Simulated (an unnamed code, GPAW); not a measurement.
**Energy-loss spectra of ZnBr2 (model structure) at finite momentum**

What would EELS show for ZnBr2 (model structure) at finite q? The structure is a model built here, which may or may not match a known phase. The cell is first relaxed with the unnamed code.

Program: GPAW 26.7.0. Level of theory: DFT, LDA, plane-wave PAW (GPAW data sets), scalar-relativistic, RPA, finite momentum transfer. Results are calculated unless marked as measured.

This is a report of a sequence of runs, with most program output left out.

## 1. Starting point

The cell holds 3 atoms: 2 Br and 1 Zn. Its edges and angles: a = 3.718 Å, b = 3.718 Å, c = 29.575 Å, α = 90.0°, β = 90.0°, γ = 60.0°. All Mn replaced by Zn in a single layer of MnBr2. Vacuum lies along c. The height across the vacuum is the one that the program set for its solve, not the one typed.

## 2. Relaxation

Spectra hang on bond lengths, so the cell is first brought to its minimum.

This step: DFT, LDA, plane-wave PAW, default files, scalar-relativistic, relaxation (unnamed code).

Input file input.yaml:

```yaml
crystal:
  lattice:
    - [3.7180892369, 5.8e-09, 0.0]
    - [1.8590446134, 3.2199597356, 0.0]
    - [0.0, 0.0, 19.00877751]
  atoms:
    - { symbol: Br, position: [0.6666666667, 0.6666666667, 0.42405312] }
    - { symbol: Br, position: [0.3333333333, 0.3333333333, 0.57594688] }
    - { symbol: Zn, position: [0.0, 0.0, 0.5] }
  periodic: [true, true, false]
kpoints:
  mp_grid: { grid: [7, 7, 1] }
scf:
  occupations: { method: fermi_dirac, width: 0.05 }
hamiltonian:
  xc: lda
output:
  forces: true
  stress: true
relax:
  f_tol: 0.02
  max_steps: 50
  cell: {}
```

Command:

```console
$ dft run input.yaml --threads 1 --pin off --max-ram 4096MiB --backend cpu --events-out ev --progress --plain --runs-dir out
```

Elapsed: 9.4 s, on 1 thread of Arm Neoverse V2, shared host; peak memory 0.42 GiB.

With the open boundary the program solves in a cell lengthened to 29.6 Å along the normal; volumes below are of that cell.

The steps of the relaxation:

```
step  energy less that of the first step (eV)  largest force component (eV/Å)  volume (Å³)
   1                                   0.0000                          0.0657       354.07
   2                                  -0.0105                          0.0229       347.13
   3                                  -0.0125                          0.0090       342.51
  4*                                  -0.0118                          0.0086       342.51
```

Relaxation steps marked * repeat the geometry before them on a plane-wave basis chosen anew for their cell, so energy and pressure can jump there.

The run keeps the 12 symmetry operations that it works with, so distortions that break them were not tested.

```
cell as run  before  after  change
      a (Å)   3.718  3.657  -1.6 %
      b (Å)   3.718  3.657  -1.6 %
```

The atoms that moved most (Å, along periodic axes as changes of fractional coordinates times the final cell, across vacuum about the mean position):

```
atom     dx     dy      dz  length
 Br2  0.000  0.000   0.016   0.016
 Br1  0.000  0.000  -0.016   0.016
```

The relaxed structure:

```xyz
3
Lattice="3.6569 0.0000 0.0000 1.8284 3.1669 0.0000 0.0000 0.0000 29.5746" Properties=species:S:1:pos:R:3
Br    3.6569    2.1113    8.0447
Br    1.8284    1.0556   10.9641
Zn    0.0000    0.0000    9.5044
```

The relaxation ends with a largest force component of 0.0086 eV/Å.

## 3. Ground state

The self-consistent density comes first; it also tells whether there is a gap, which decides the occupations and the need for a Drude term.

This step: DFT, LDA, plane-wave PAW (GPAW data sets), scalar-relativistic, ground state (GPAW 26.7.0).

The cell differs from the one that the last finished run ended in (c 29.575 → 19.009 Å).

Input file gs.py:

```python
from ase import Atoms
from ase.dft.bandgap import bandgap
from gpaw import GPAW, PW, FermiDirac

atoms = Atoms(['Br', 'Br', 'Zn'],
              cell=[[3.656870041434, 0.000000005737, 0.000000000000],
                    [1.828435015749, 3.166942357089, 0.000000000000],
                    [0.000000000000, 0.000000000000, 19.008777510000]],
              scaled_positions=[[0.666666666667, 0.666666666667, 0.423209370700],
                                [0.333333333333, 0.333333333333, 0.576790629300],
                                [0.000000000000, 1.000000000000, 0.500000000000]],
              pbc=[True, True, False])
atoms.calc = GPAW(mode=PW(500), xc='LDA', kpts={'size': (7, 7, 1), 'gamma': True},
                  occupations=FermiDirac(0.05), maxiter=150, txt='gs.txt')
print('energy (eV)', atoms.get_potential_energy())
print('Fermi level (eV)', atoms.calc.get_fermi_level())
print('valence electrons', atoms.calc.get_number_of_electrons())
print('gap (eV)', bandgap(atoms.calc, output=None)[0])
print('direct gap (eV)', bandgap(atoms.calc, direct=True, output=None)[0])
atoms.calc.write('gs.gpw')
```

Command:

```console
$ OMP_NUM_THREADS=1 python gs.py
```

This step gave:

| Item | Value |
| --- | --- |
| energy | -8.529 eV |
| Fermi energy | -1.869 eV |
| gap on the k-mesh | 3.504 eV |
| direct gap on the mesh | 3.669 eV |
| electrons | 26 |

There is a gap, 3.50 eV on this mesh (points off the mesh can give less).

## 4. Bands for the response

At the fixed density, many empty bands are solved on the mesh of the response, since the spectrum sums over them.

This step: DFT, LDA, plane-wave PAW (GPAW data sets), scalar-relativistic, bands at fixed density (GPAW 26.7.0).

Input file nscf.py:

```python
from ase.dft.bandgap import bandgap
from gpaw import GPAW, FermiDirac

calc = GPAW('gs.gpw').fixed_density(kpts={'size': (24, 24, 1), 'gamma': True}, nbands=56, convergence={'bands': 50},
                                    occupations=FermiDirac(0.001), txt='nscf.txt')
print('gap (eV)', bandgap(calc, output=None)[0])
print('direct gap (eV)', bandgap(calc, direct=True, output=None)[0])
print('top band over the Fermi level (eV)', min(calc.get_eigenvalues(kpt=k)[49] for k in range(len(calc.get_ibz_k_points()))) - calc.get_fermi_level())
calc.write('full.gpw', mode='all')
```

Command:

```console
$ OMP_NUM_THREADS=1 python nscf.py
```

This step gave:

- gap on the k-mesh: 3.388 eV
- direct gap on the mesh: 3.641 eV

## 5. Loss at finite momentum

The inverse dielectric function at finite momentum is what electrons and inelastic X-rays measure.

This step: DFT, LDA, plane-wave PAW (GPAW data sets), scalar-relativistic, RPA, finite momentum transfer (GPAW 26.7.0).

Input file eels.py:

```python
import numpy as np
from gpaw.response.df import DielectricFunction

df = DielectricFunction('full.gpw', frequencies={'type': 'nonlinear', 'domega0': 0.03, 'omega2': 8},
                        ecut=30,
                        eta=0.05,
                        nbands=50,
                        truncation='2D',
                        txt='df.txt')
for i, q_c in enumerate([[0.0833333333, 0.0833333333, 0.0000000000], [0.1666666667, 0.1666666667, 0.0000000000], [0.3333333333, 0.3333333333, 0.0000000000], [0.5000000000, 0.5000000000, 0.0000000000], [0.7500000000, 0.7500000000, 0.0000000000], [1.0000000000, 1.0000000000, 0.0000000000]]):
    df.get_eels_spectrum(xc='RPA', q_c=np.array(q_c), filename=f'eels_{i}.csv')
```

Command:

```console
$ OMP_NUM_THREADS=1 python eels.py
```

Numbers from this step:

```
centre of weight of the strongest loss peak in the window : 13.08 eV
```

The loss function −Im 1/ε(q,E) has structure finer than the step of the table below, so its rows give means over 0.5 eV, whole bins alone (the curve runs from 0 to 17.8 eV). Peaks (eV: height): q = 0.17 Å⁻¹ 7.15: 0.479, 13.34: 0.926, 14.68: 0.903; q = 0.33 Å⁻¹ 15.25: 0.718; q = 0.66 Å⁻¹ 9.82: 0.218, 16.54: 0.392; q = 0.99 Å⁻¹ 5.61: 0.0699, 11.10: 0.136, 15.63: 0.229; q = 1.49 Å⁻¹ 13.08: 0.128, 14.68: 0.147.

The momentum lies along (0.87, 0.50, 0.00); shown as far as the bands summed reach, 18 eV; for a sheet the height is as the program scales it. Loss function −Im 1/ε(q,E) against energy loss; means over each step:

```
energy loss (eV)  q = 0.17 Å⁻¹  q = 0.33 Å⁻¹  q = 0.66 Å⁻¹  q = 0.99 Å⁻¹  q = 1.49 Å⁻¹
             0.5        2.4e-4        1.4e-4        7.8e-5        5.5e-5        3.6e-5
             1.0        5.0e-4        2.8e-4        1.6e-4        1.1e-4        7.3e-5
             1.5        7.9e-4        4.4e-4        2.5e-4        1.8e-4        1.1e-4
             2.0       0.00114        6.2e-4        3.5e-4        2.5e-4        1.6e-4
             2.5       0.00159        8.5e-4        4.9e-4        3.5e-4        2.2e-4
             3.0       0.00230       0.00118        6.8e-4        5.2e-4        3.0e-4
             3.5       0.00442       0.00185       0.00110       0.00161        5.0e-4
             4.0        0.0255       0.00746       0.00493       0.00552       0.00287
             4.5        0.0719        0.0275        0.0161        0.0138       0.00794
             5.0        0.0816        0.0644        0.0364        0.0254        0.0120
             5.5         0.150        0.0713        0.0601        0.0462        0.0164
             6.0         0.184        0.0791        0.0403        0.0263        0.0194
             6.5         0.214        0.0806        0.0405        0.0206        0.0245
             7.0         0.420         0.155        0.0694        0.0296        0.0221
             7.5         0.407         0.238        0.0725        0.0594        0.0279
             8.0         0.386         0.191        0.0907        0.0738        0.0352
             8.5         0.527         0.243         0.123        0.0711        0.0562
             9.0         0.475         0.239         0.122        0.0845        0.0579
             9.5         0.489         0.287         0.153        0.0962        0.0720
            10.0         0.636         0.344         0.201         0.103        0.0784
            10.5         0.654         0.365         0.179         0.102        0.0726
            11.0         0.762         0.388         0.178         0.127        0.0824
            11.5         0.776         0.389         0.164         0.120        0.0914
            12.0         0.749         0.397         0.184         0.124         0.106
            12.5         0.765         0.426         0.207         0.154         0.121
            13.0         0.815         0.464         0.244         0.168         0.125
            13.5         0.830         0.517         0.249         0.170         0.119
            14.0         0.759         0.519         0.261         0.175         0.112
            14.5         0.853         0.571         0.277         0.186         0.135
            15.0         0.820         0.688         0.324         0.203         0.139
            15.5         0.693         0.691         0.375         0.218         0.131
            16.0         0.596         0.649         0.370         0.211         0.130
            16.5         0.500         0.570         0.381         0.212         0.122
            17.0         0.449         0.531         0.366         0.209         0.126
            17.5         0.402         0.475         0.362         0.203         0.123
```

## 6. What came out

| Quantity | Value |
| --- | --- |
| centre of weight of the strongest loss peak in the window (loss at finite momentum, q = 0.17 per Å) | 13.1 eV |

**Reading.** At q = 0.17 Å⁻¹ the loss function has distinct maxima near 8.5 eV, 11.4 eV, 13.3 eV and 14.7 eV. Heights and fine structure depend on the k-mesh and the broadening typed. The window ends at 18 eV, and stronger loss can lie above it. Excitons are missing, and the LDA gap sets the onset of loss too low as a rule.

[Machine, clock and banner lines and Python warnings are left out of the logs.]

[Logs are printed without paths, hosts, clocks, repeated set-up lines and the standing remarks that a program may print on its own settings, such as how far it seeks lower states.]

[Hosts, paths, dates, database ids (printed as entryN), source tags and the programs' standing remarks are cut or masked in the printed files.]
